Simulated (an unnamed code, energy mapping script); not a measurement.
# CuH2O2 monolayer: J from the energies of magnetic orders

How strongly do the moments of CuH2O2 monolayer couple under LDA+U (1.5 eV)? The plan is to run several orders and fit a Heisenberg model.

Main program and level: unnamed code; LDA with U = 1.5 eV on Cu d, ortho-atomic projectors; plane waves, U on orthogonalised atomic orbitals unless named otherwise, collinear spin, no spin–orbit coupling.

**1. The starting structure**

The cell holds 10 atoms: 2 Cu, 4 O and 4 H. Its edges and angles: a = 5.244 Å, b = 2.957 Å, c = 20.213 Å, α = 90.0°, β = 90.0°, γ = 92.8°. It derives from CuH2O2. one layer cut from the bulk crystal, unrelaxed, 15 A of vacuum. Vacuum lies along c.

The cell comes from a database of computed structures, and need not be the one that the compound takes in experiment.

A Hubbard U penalises fractional filling of the shell. It raises the cost of virtual hops to the neighbours, so couplings that rest on such hops usually weaken.

**2. A first run with parallel moments**

One run in the crystal's own cell, under LDA with U = 4.8 eV on Cu d, ortho-atomic projectors, shows which elements keep a moment. Transition or f elements with 0.3 μB or more enter the spin model; moments induced on other atoms do not.

File input.yaml:

```yaml
crystal:
  lattice:
    - [5.243995, 0.0, 0.0]
    - [-0.142648, 2.953667, 0.0]
    - [0.0, 0.0, 20.212658]
  atoms:
    - { symbol: Cu, position: [0.715393, 0.4573685, 0.459876], spin: 1.0 }
    - { symbol: O, position: [0.738151, 0.974483, 0.393905] }
    - { symbol: O, position: [0.788375, 0.945907, 0.522977] }
    - { symbol: O, position: [0.288375, 0.445907, 0.477023] }
    - { symbol: Cu, position: [0.215393, 0.9573685, 0.540124], spin: 1.0 }
    - { symbol: H, position: [0.195528, 0.399879, 0.43547] }
    - { symbol: O, position: [0.238151, 0.474483, 0.606095] }
    - { symbol: H, position: [0.071031, 0.463377, 0.628945] }
    - { symbol: H, position: [0.695528, 0.899879, 0.56453] }
    - { symbol: H, position: [0.571031, 0.963377, 0.371055] }
magnetization:
  spin_polarized: true
kpoints:
  mp_grid: { grid: [5, 9, 1] }
hamiltonian:
  xc: lda
  hubbard:
    sites: [{ species: Cu, l: d, u_eff: 4.8 }]
    projectors: ortho-atomic
scf:
  occupations: { method: fermi_dirac, width: 0.05 }
output:
  eigenvalues: true
```

Command:

```console
$ dft run input.yaml --threads 4 --pin off --max-ram 8192MiB --backend cpu --events-out ev --progress --plain --runs-dir out
```

Numbers of over 12 decimals in the logs are rounded to 6 here.

What it wrote:

```text
Engine: dft, aarch64-unknown-linux-gnu
Pseudopotentials: kind: paw
Pseudopotential: Cu, paw, valence charge 19, recommended cutoff 420 eV (normal), Cu.paw
Pseudopotential: O, paw, valence charge 6, recommended cutoff 420 eV (normal), O.paw
Pseudopotential: H, paw, valence charge 1, recommended cutoff 420 eV (normal), H.paw
Functional definition: SPW92
  exchange = slater_x
  correlation = pw_c
Crystal: 10 atoms, lattice volume = 313.074 Å³
Basis set: ecut = 420 eV, 6069 PW (Γ)
Bands: 44, of which v1, the nominal top of the filled ones, is band 33 counted from 1 (32 counted from 0)
Symmetry: 2 space group operations
Space group: Pc (ITA 7), of the structure as read, at distance tolerance 6.8e-5 Å
Magnetic group: BNS 7.24 (UNI 31), of the structure as read, at distance tolerance 6.8e-5 Å
k-points: 23 of 45 (time reversal used)
Non-local potential: Cu, projectors of the file, l = 0: 3, l = 1: 2, l = 2: 3, l = 3: 1
Non-local potential: O, projectors of the file, l = 0: 2, l = 1: 2, l = 2: 1
Non-local potential: H, projectors of the file, l = 0: 2, l = 1: 1
PAW form: soft (Blöchl's): semilocal exchange-correlation on the pseudo side does not see the compensation charge
PAW frozen core: Cu, regenerated for the run's functional, and the local potential with it (the file was generated under x = pbe(κ = 0.804, μ = 0.219515), c = pbe(β = 0.066725))
PAW frozen core: O, regenerated for the run's functional, and the local potential with it (the file was generated under x = pbe(κ = 0.804, μ = 0.219515), c = pbe(β = 0.066725))
PAW one-centre angular grid: Cu, 590 points (default); XC on 64 Gauss nodes
PAW one-centre angular grid: O, 110 points (default); XC on 64 Gauss nodes
PAW one-centre angular grid: H, 110 points (default); XC on 64 Gauss nodes
Initial density: superposition of atomic densities (neutral atoms: chi_scale 0, normalization atom)
Starting moments: Σ|m| = 2 μB on 2 of 10 sites
Initial wavefunctions: pseudopotential atomic-orbital guess
Functional: x = slater, c = lda
SCF iter   1: F=—  HF=-15397.192845 eV  |F-HF|=—  |Δ(HF+E_count)|=         —  Δρ=5.79e-2 (↑5.79e-2 ↓5.71e-2)  dr2=3.55e1  dr2_m=4.18e-1  M=2.000 μB ∫|m|=2.135 μB  β_m=0.30  ethr=3.10e-3  ⟨swp⟩=8.2  Hψ=9807  notcnv=0  defer=7
preconditioner: auto → Resta (q_TF=auto, 2.105 Å⁻¹)  ε∞=2.2  [insulator: Δε(μ)=0.711 eV  Ē_g=13.532 eV  σ=0.050 eV  W_gap=1.00  n_scr=34 (ndim 8)  ℏωp=14.8 eV  f_vac=0.671  D(μ)=0.01/eV (n_scr^D=0)  ε∞_Penn≈2.2  vacuum switching on, ρ_ref=1.3e-2 e/Å³]
spin=Collinear: Resta preconditioning applied to the charge; magnetization (m = ρ↑ − ρ↓) channel mixes plain (no charge-response kernel on spin).
[...]
iter 21 met the thresholds in force, and the SCF goes on: an eigenvalue changes by 2.16 meV, over its tolerance of 1.00 meV (output.eigenvalues, Limitations)
SCF iter  21: F=-15389.865503 eV  HF=-15389.865503 eV  |F-HF|=1.74e-9  |Δ(HF+E_count)|=  2.67e-10  Δρ=6.06e-7 (↑2.66e-7 ↓6.06e-7)  dr2=1.59e-9  dr2_m=1.10e-10  M=2.000 μB ∫|m|=2.124 μB  β_m=1.00  ethr=1.06e-12  ⟨swp⟩=1.8  Hψ=5698  notcnv=0  κ⁻¹=3.7e-2(r=2)
SCF iter  22: F=-15389.865503 eV  HF=-15389.865503 eV  |F-HF|=9.31e-10  |Δ(HF+E_count)|=  1.78e-10  Δρ=3.99e-7 (↑2.36e-7 ↓3.99e-7)  dr2=8.56e-10  dr2_m=3.36e-11  M=2.000 μB ∫|m|=2.124 μB  ethr=1.06e-12  ⟨swp⟩=1.8  Hψ=5790  notcnv=0
SCF 1 converged in 22 iterations: F = -15389.865503 eV  dr2 = 8.56e-10
[...]
SCF converged after 22 iterations
an eigenvalue changed by more than its tolerance at an iteration that met the thresholds in force, so the SCF went on 4 times, its first undamped step at iteration 19: the last check found none over its tolerance
Magnetization: 2.0000 μB (34.0000 up, 32.0000 down)
Absolute magnetization: 2.0983 μB (∫|ρ↑−ρ↓|, with the PAW one-centre terms)
Spin contamination: 0.0022 ħ² per cell (⟨S²⟩ above its minimum at these occupations)
Per-site moments (μB) at R_I (Å): [(0.618728, 0.804843), (0.088537, 0.408282), (0.062537, 0.403032), (0.062537, 0.403032), (0.618728, 0.804843), (0.000616402, 0.403032), (0.088537, 0.408282), (-0.000832407, 0.408282), (0.000616402, 0.403032), (-0.000832407, 0.408282)]
Free energy (F): -15389.865503 eV
Harris-Foulkes:  -15389.865503 eV  (|F-HF|=9.31e-10)
Internal energy: -15389.865499 eV  (E = F + TS)
E sigma→0 (E₀):  -15389.865501 eV
Entropy (-TS):   -0.000004 eV (-0.000 meV/atom)
Fermi energy:    -2.108271 eV
--- Per-component energies (eV) ---
  E_band       = -1749.780061
  E_kinetic    = 1339.104230
  E_local      = -65459.038571  (includes V_loc(G=0)·N_el)
  E_nonlocal   = 996.575763
  E_hartree    = 31551.223288
  E_xc         = -495.191879
  E_vxc        = -639.290614  (∫ρ·V_xc dr)
  E_hubbard    = 1.384288  (on-site DFT+U / exact-exchange correction)
  E_vhub       = -42.268868  (the Hubbard potential's part of the band-sum identity)
  E_paw        = -3774.295336  (= ΣΔE_a)
  E_vpaw       = -1047.312884  (= ΣTr[D̂ρ^β])
  E_aug_tail   = 0.005864  (compensation charges beyond the density's cutoff)
  E_ewald      = 20449.079848
  E_core_change = 1.287006  (= ΣΔE_core)
  E_smearing   = -0.000004  (= −TS)
  E_closure    = 0.000000  (closes the sum)
  Σ components = -15389.865503   (vs F -15389.865503, Δ=0.00e0)
--- Band table (eV; the first three rows and the last of 46) ---
  k-point 0 ↑: bands = [... 29 lower, -4.2935, -4.1573, -3.8789, -2.7147, -2.6520, -0.1417, 0.9328, 2.6533, ... 7 higher]
  k-point 1 ↑: bands = [... 29 lower, -4.4702, -4.1972, -3.9492, -2.9694, -2.9619, 0.2212, 1.1880, 2.8651, ... 7 higher]
  k-point 2 ↑: bands = [... 29 lower, -4.7412, -4.5266, -4.1328, -3.3906, -3.3528, 1.0694, 1.8123, 3.4498, ... 7 higher]
  k-point 22 ↓: bands = [... 29 lower, -4.2384, -3.4713, -3.3146, -1.1540, -1.1253, 1.3676, 1.9713, 2.8813, ... 7 higher]
Occupation matrices written to <dir>
```

Elapsed: 40 s, on 4 threads of Arm Neoverse V1, shared host; peak memory 0.93 GiB; 2.5 min of CPU time.

Spin moment in the sphere by atom:

```tsv
atom	spin moment in the sphere (μB)
Cu1	0.619
O2	0.089
O3	0.063
O4	0.063
Cu5	0.619
H6	0.001
O7	0.089
H8	-0.001
H9	0.001
H10	-0.001
```

The run ends ferromagnetic; Cu carries the moments.

**3. One set of occupation matrices for all orders**

A corrected shell can settle in several orbital fillings. One parallel run, with an occupation width a fifth wider than the orders use, therefore is to supply the occupation matrices. All orders start from them.

Changes to input.yaml since step 2:

```diff
@@ -23,6 +23,6 @@
   hubbard:
-    sites: [{ species: Cu, l: d, u_eff: 4.8 }]
+    sites: [{ species: Cu, l: d, u_eff: 1.5 }]
     projectors: ortho-atomic
 scf:
-  occupations: { method: fermi_dirac, width: 0.05 }
+  occupations: { method: fermi_dirac, width: 0.06 }
 output:
```

What it wrote:

```text
[...]
Crystal: 10 atoms, lattice volume = 313.074 Å³
Basis set: ecut = 420 eV, 6069 PW (Γ)
Bands: 44, of which v1, the nominal top of the filled ones, is band 33 counted from 1 (32 counted from 0)
Symmetry: 2 space group operations
[...]
k-points: 23 of 45 (time reversal used)
[...]
Starting moments: Σ|m| = 2 μB on 2 of 10 sites
[...]
SCF iter   1: F=—  HF=-15399.900571 eV  |F-HF|=—  |Δ(HF+E_count)|=         —  Δρ=6.35e-2 (↑6.01e-2 ↓6.35e-2)  dr2=4.05e1  dr2_m=4.28e-1  M=1.999 μB ∫|m|=2.163 μB  β_m=1.00  ethr=3.10e-3  ⟨swp⟩=8.2  Hψ=9788  notcnv=0  defer=12
[...]
SCF iter  18: F=-15390.851887 eV  HF=-15390.851887 eV  |F-HF|=5.22e-10  |Δ(HF+E_count)|=   3.48e-8  Δρ=1.16e-7 (↑1.16e-7 ↓7.02e-8)  dr2=4.47e-11  dr2_m=1.21e-11  M=1.997 μB ∫|m|=2.128 μB  ethr=1.00e-12  ⟨swp⟩=2.0  Hψ=6024  notcnv=0
SCF 1 converged in 18 iterations: F = -15390.851887 eV  dr2 = 4.47e-11
[...]
SCF converged after 18 iterations
Magnetization: 1.9965 μB (33.9983 up, 32.0017 down)
Absolute magnetization: 2.1059 μB (∫|ρ↑−ρ↓|, with the PAW one-centre terms)
[...]
Per-site moments (μB) at R_I (Å): [(0.601308, 0.804843), (0.092095, 0.408282), (0.066446, 0.403032), (0.066446, 0.403032), (0.601308, 0.804843), (0.000515715, 0.403032), (0.092095, 0.408282), (-0.000891695, 0.408282), (0.000515715, 0.403032), (-0.000891695, 0.408282)]
Free energy (F): -15390.851887 eV
[...]
Internal energy: -15390.850500 eV  (E = F + TS)
E sigma→0 (E₀):  -15390.851193 eV
Entropy (-TS):   -0.001387 eV (-0.139 meV/atom)
Fermi energy:    -1.949532 eV
[...]
--- Band table (eV; the first three rows and the last of 46) ---
  k-point 0 ↑: bands = [... 29 lower, -4.0262, -3.6874, -3.3542, -2.2753, -2.2247, -0.1053, 0.9316, 2.6548, ... 7 higher]
  k-point 1 ↑: bands = [... 29 lower, -4.0698, -3.7599, -3.4142, -2.5060, -2.4856, 0.2518, 1.1900, 2.8664, ... 7 higher]
  k-point 2 ↑: bands = [... 29 lower, -4.1897, -4.0257, -3.5645, -2.8814, -2.8089, 1.0910, 1.8146, 3.4525, ... 7 higher]
  k-point 22 ↓: bands = [... 29 lower, -3.7526, -2.8437, -2.6781, -1.2515, -1.2249, 1.3738, 1.9661, 2.8926, ... 7 higher]
Occupation matrices written to <dir>
```

Wall time 32 s (4 threads); peak memory 0.92 GiB.

Numbers from this step:

- final state: ferromagnetic
- electrons in the corrected shells: 9.390, 9.390 e
- largest moment: 0.601 μB

**4. Parallel start in cell A (20 atoms)**

The parallel order is the zero of energy for this cell and mesh.

File input.yaml:

```yaml
crystal:
  lattice:
    - [5.101347, 2.953667, 0.0]
    - [-0.285296, 5.907334, 0.0]
    - [0.0, 0.0, 20.212658]
  atoms:
    - { symbol: Cu, position: [0.715393, 0.87098775, 0.459876], spin: 1.0 }
    - { symbol: Cu, position: [0.715393, 0.37098775, 0.459876], spin: 1.0 }
    - { symbol: O, position: [0.738151, 0.118166, 0.393905] }
    - { symbol: O, position: [0.738151, 0.618166, 0.393905] }
    - { symbol: O, position: [0.788375, 0.078766, 0.522977] }
    - { symbol: O, position: [0.788375, 0.578766, 0.522977] }
    - { symbol: O, position: [0.288375, 0.078766, 0.477023] }
    - { symbol: O, position: [0.288375, 0.578766, 0.477023] }
    - { symbol: Cu, position: [0.215393, 0.37098775, 0.540124], spin: 1.0 }
    - { symbol: Cu, position: [0.215393, 0.87098775, 0.540124], spin: 1.0 }
    - { symbol: H, position: [0.195528, 0.1021755, 0.43547] }
    - { symbol: H, position: [0.195528, 0.6021755, 0.43547] }
    - { symbol: O, position: [0.238151, 0.118166, 0.606095] }
    - { symbol: O, position: [0.238151, 0.618166, 0.606095] }
    - { symbol: H, position: [0.071031, 0.196173, 0.628945] }
    - { symbol: H, position: [0.071031, 0.696173, 0.628945] }
    - { symbol: H, position: [0.695528, 0.1021755, 0.56453] }
    - { symbol: H, position: [0.695528, 0.6021755, 0.56453] }
    - { symbol: H, position: [0.571031, 0.196173, 0.371055] }
    - { symbol: H, position: [0.571031, 0.696173, 0.371055] }
magnetization:
  spin_polarized: true
kpoints:
  mp_grid: { grid: [5, 5, 1] }
hamiltonian:
  xc: lda
  hubbard:
    sites:
      - { species: Cu, l: d, u_eff: 1.5 }
      - { site: 0, l: d, u_eff: 1.5, starting_ns: [{ spin: up, occupation_matrix: cu1_major }, { spin: down, occupation_matrix: cu1_minor }] }
      - { site: 1, l: d, u_eff: 1.5, starting_ns: [{ spin: up, occupation_matrix: cu1_major }, { spin: down, occupation_matrix: cu1_minor }] }
      - { site: 8, l: d, u_eff: 1.5, starting_ns: [{ spin: up, occupation_matrix: cu5_major }, { spin: down, occupation_matrix: cu5_minor }] }
      - { site: 9, l: d, u_eff: 1.5, starting_ns: [{ spin: up, occupation_matrix: cu5_major }, { spin: down, occupation_matrix: cu5_minor }] }
    projectors: ortho-atomic
    occupation_matrices:
      cu1_major:
        matrix:
          - [0.995, 0.001, 0.001, 0.004, 0.0]
          - [0.001, 0.997, 0.0, -0.002, 0.0]
          - [0.001, 0.0, 0.993, -0.002, 0.0]
          - [0.004, -0.002, -0.002, 0.987, -0.001]
          - [0.0, 0.0, 0.0, -0.001, 0.997]
      cu1_minor:
        matrix:
          - [0.992, -0.001, 0.019, 0.008, -0.001]
          - [-0.001, 0.995, 0.017, -0.002, -0.001]
          - [0.019, 0.017, 0.46, -0.019, 0.042]
          - [0.008, -0.002, -0.019, 0.979, 0.0]
          - [-0.001, -0.001, 0.042, 0.0, 0.993]
      cu5_major:
        matrix:
          - [0.995, -0.001, -0.001, 0.004, 0.0]
          - [-0.001, 0.997, 0.0, 0.002, 0.0]
          - [-0.001, 0.0, 0.993, 0.002, 0.0]
          - [0.004, 0.002, 0.002, 0.987, -0.001]
          - [0.0, 0.0, 0.0, -0.001, 0.997]
      cu5_minor:
        matrix:
          - [0.992, 0.001, -0.019, 0.008, -0.001]
          - [0.001, 0.995, 0.017, 0.002, 0.001]
          - [-0.019, 0.017, 0.46, 0.019, -0.042]
          - [0.008, 0.002, 0.019, 0.979, 0.0]
          - [-0.001, 0.001, -0.042, 0.0, 0.993]
scf:
  occupations: { method: fermi_dirac, width: 0.05 }
output:
  eigenvalues: true
  write_density: true
  write_potential: true
  elf: true
  volumetric_format: npy
```

What it wrote:

```text
[...]
Crystal: 20 atoms, lattice volume = 626.148 Å³
Basis set: ecut = 420 eV, 12217 PW (Γ)
Bands: 88, of which v1, the nominal top of the filled ones, is band 66 counted from 1 (65 counted from 0)
Symmetry: 4 space group operations
[...]
k-points: 13 of 25 (time reversal used)
[...]
Starting moments: Σ|m| = 4 μB on 4 of 20 sites
[...]
SCF iter   1: F=—  HF=-30801.293605 eV  |F-HF|=—  |Δ(HF+E_count)|=         —  Δρ=6.47e-2 (↑6.01e-2 ↓6.47e-2)  dr2=8.23e1  dr2_m=9.23e-1  M=4.000 μB ∫|m|=4.313 μB  β_m=1.00  ethr=3.10e-3  ⟨swp⟩=7.3  Hψ=10433  notcnv=0  defer=88
[...]
SCF iter  15: F=—  HF=-30781.703477 eV  |F-HF|=—  |Δ(HF+E_count)|=   8.89e-5  Δρ=6.42e-5 (↑5.67e-5 ↓6.42e-5)  dr2=3.87e-7  dr2_m=2.09e-5  M=3.998 μB ∫|m|=4.261 μB  β_m=0.30  ethr=3.06e-10  ⟨swp⟩=3.0  Hψ=4426  notcnv=0  defer=358
[...]
spin-set hold released at iteration 15 (site moments' squared step at or under half its running peak, from the soft ceiling on): the magnetisation degrees of freedom join the quasi-Newton model from the next iteration; the mixer history was flushed
SCF iter  16: F=—  HF=-30781.703523 eV  |F-HF|=—  |Δ(HF+E_count)|=   4.63e-5  Δρ=5.04e-5 (↑4.84e-5 ↓5.04e-5)  dr2=9.21e-8  dr2_m=1.40e-5  M=3.998 μB ∫|m|=4.260 μB  β_m=0.65  ethr=7.58e-11  ⟨swp⟩=14.5  Hψ=12072  notcnv=0
[...]
SCF iter  21: F=-30781.703574 eV  HF=-30781.703574 eV  |F-HF|=2.73e-10  |Δ(HF+E_count)|=   4.77e-9  Δρ=2.66e-7 (↑1.98e-7 ↓2.66e-7)  dr2=2.51e-10  dr2_m=2.24e-10  M=3.998 μB ∫|m|=4.260 μB  ethr=1.95e-11  ⟨swp⟩=1.0  Hψ=5482  notcnv=0
SCF 1 converged in 21 iterations: F = -30781.703574 eV  dr2 = 2.51e-10
[...]
WARN: The output density's exchange-correlation potential varies sharply where the density is thin. Do not read a vacuum level from v_tot or v_xc, or from such a field of the output density. On a cell that repeats whose density bears no net charge and no dipole along the vacuum's axis use v_es (v_loc + v_h of the components); under efield.dipole_correction with no amplitude use v_es + v_field, which holds any externa [...]
SCF converged after 21 iterations
[...]
Magnetization: 3.9978 μB (67.9989 up, 64.0011 down)
Absolute magnetization: 4.2169 μB (∫|ρ↑−ρ↓|, with the PAW one-centre terms)
[...]
Per-site moments (μB) at R_I (Å): [(0.601883, 0.804843), (0.601883, 0.804843), (0.092242, 0.408282), (0.092242, 0.408282), (0.066542, 0.403032), (0.066542, 0.403032), (0.066542, 0.403032), (0.066542, 0.403032), (0.601883, 0.804843), (0.601883, 0.804843), (0.000515863, 0.403032), (0.000515863, 0.403032), (0.092242, 0.408282), (0.092242, 0.408282), (-0.00089313, 0.408282), (-0.00089313, 0.408282), (0.000515863, 0.403032), (0.000515863, 0.403032), (-0.00089313, 0.408282), (-0.00089313, 0.408282)]
Free energy (F): -30781.703574 eV
[...]
Internal energy: -30781.702732 eV  (E = F + TS)
E sigma→0 (E₀):  -30781.703153 eV
Entropy (-TS):   -0.000842 eV (-0.042 meV/atom)
Fermi energy:    -1.946545 eV
[...]
--- Specified on-site occupations, and those of the state reported ---
  electrons in the specified blocks: 37.5520 specified, 37.5585 found
  site 9 (l=d) ↑: largest change of an orbital's occupation 0.0008; electrons 4.9690 specified, 4.9704 found; spectral distance 0.0009
[...]
site 9 (l=d) ↓: largest change of an orbital's occupation 0.0007; electrons 4.4190 specified, 4.4193 found; spectral distance 0.0005
[...]
--- Band table (eV; the first three rows and the last of 26) ---
  k-point 0 ↑: bands = [... 62 lower, -3.3910, -3.3546, -2.7788, -2.6384, -2.2760, -2.2254, -0.1054, 0.9317, ... 18 higher]
  k-point 1 ↑: bands = [... 62 lower, -3.4936, -3.3571, -2.8166, -2.6878, -2.4589, -2.4435, 0.2461, 1.1888, ... 18 higher]
  k-point 2 ↑: bands = [... 62 lower, -3.4730, -3.4009, -2.8915, -2.8177, -2.7698, -2.7166, 1.0802, 1.8307, ... 18 higher]
  k-point 12 ↓: bands = [... 62 lower, -2.7237, -2.7039, -1.5187, -1.4951, -1.2109, -1.1966, 1.8064, 1.8765, ... 18 higher]
Occupation matrices written to <dir>
```

Run time: 2 min. Hardware: 4 threads; peak memory 2.5 GiB; 7.8 min of CPU time.

Spin moment in the sphere by atom:

```tsv
atom	spin moment in the sphere (μB)
Cu1	0.602
Cu2	0.602
O3	0.092
O4	0.092
O5	0.067
O6	0.067
O7	0.067
O8	0.067
Cu9	0.602
Cu10	0.602
H11	0.001
H12	0.001
O13	0.092
O14	0.092
H15	-0.001
H16	-0.001
H17	0.001
H18	0.001
H19	-0.001
H20	-0.001
```

The run ends ferromagnetic.

Spin density in the cb plane at fractional x = 0.215, with atoms of Cu and H and O within 0.2 Å of it.

Ten even steps from '0' (0.0 e/Å³) to '9' (1.9 e/Å³), each cell a mean:
```
00000000000000000000000000000222000000000000
00000000000000000000000000000495000000000000
00000000000000000000000000000364000000000000
00000000000000000000000000000000000000000000
00000000000000000000000000000000000000000000
00000000000000000000000000000000011000000000
00000000000000000000000000000000011000000000
00000000000000000000000000000000000000000000
00000000000000000000000000000222000000000000
00000000000000000000000000000495000000000000
00000000000000000000000000000364000000000000
00000000000000000000000000000000000000000000
00000000000000000000000000000000000000000000
00000000000000000000000000000000011000000000
00000000000000000000000000000000011000000000
00000000000000000000000000000000000000000000
```
Columns run along c (16.0 Å, from fractional 0.00 to 0.79 of the cell), rows up along b (5.9 Å). Atoms in or near the plane, at fractional coordinates: Cu at (0.54, 0.37), Cu at (0.54, 0.87), H at (0.44, 0.10), H at (0.44, 0.60), O at (0.61, 0.12), O at (0.61, 0.62).

ELF in the cb plane at fractional x = 0.215, with atoms of Cu and H and O within 0.2 Å of it. It is the smooth field of the valence electrons, not physical close to the nuclei.

Ten even steps from '0' (0.00) to '9' (0.95), each cell a mean:
```
00000000000000123342133113321000000000000000
00000000000000000011377311000000000000000000
00000000000000000111266212210000000000000000
00000000000000012453122146642100000000000000
00000000000000356787311487774200000000000000
00000000000001699878611684675210000000000000
00000000000002799878611586775200000000000000
00000000000001478777311268763100000000000000
00000000000000123342133113321000000000000000
00000000000000000011377311000000000000000000
00000000000000000111266212210000000000000000
00000000000000012453122146642100000000000000
00000000000000356787311487774200000000000000
00000000000001699878611684675210000000000000
00000000000002799878611586775200000000000000
00000000000001478777311268763100000000000000
```
Columns run along c (16.0 Å, from fractional 0.16 to 0.95 of the cell), rows up along b (5.9 Å). Atoms in or near the plane, at fractional coordinates: Cu at (0.54, 0.37), Cu at (0.54, 0.87), H at (0.44, 0.10), H at (0.44, 0.60), O at (0.61, 0.12), O at (0.61, 0.62).

(Part 1 of 3 ends here.)

[Logs and program files are shortened in this print: banners, set-up blocks, solver, clock and traceback lines can be left out without a mark of their own.]

[Logs are printed without paths, hosts, clocks, repeated set-up lines and the standing remarks that a program may print on its own settings, such as how far it seeks lower states.]

[Hosts, paths, dates, database ids (printed as entryN), source tags and the programs' standing remarks are cut or masked in the printed files.]

[Where a cell is said to come from a database of computed structures, the database is the Materials Project.]
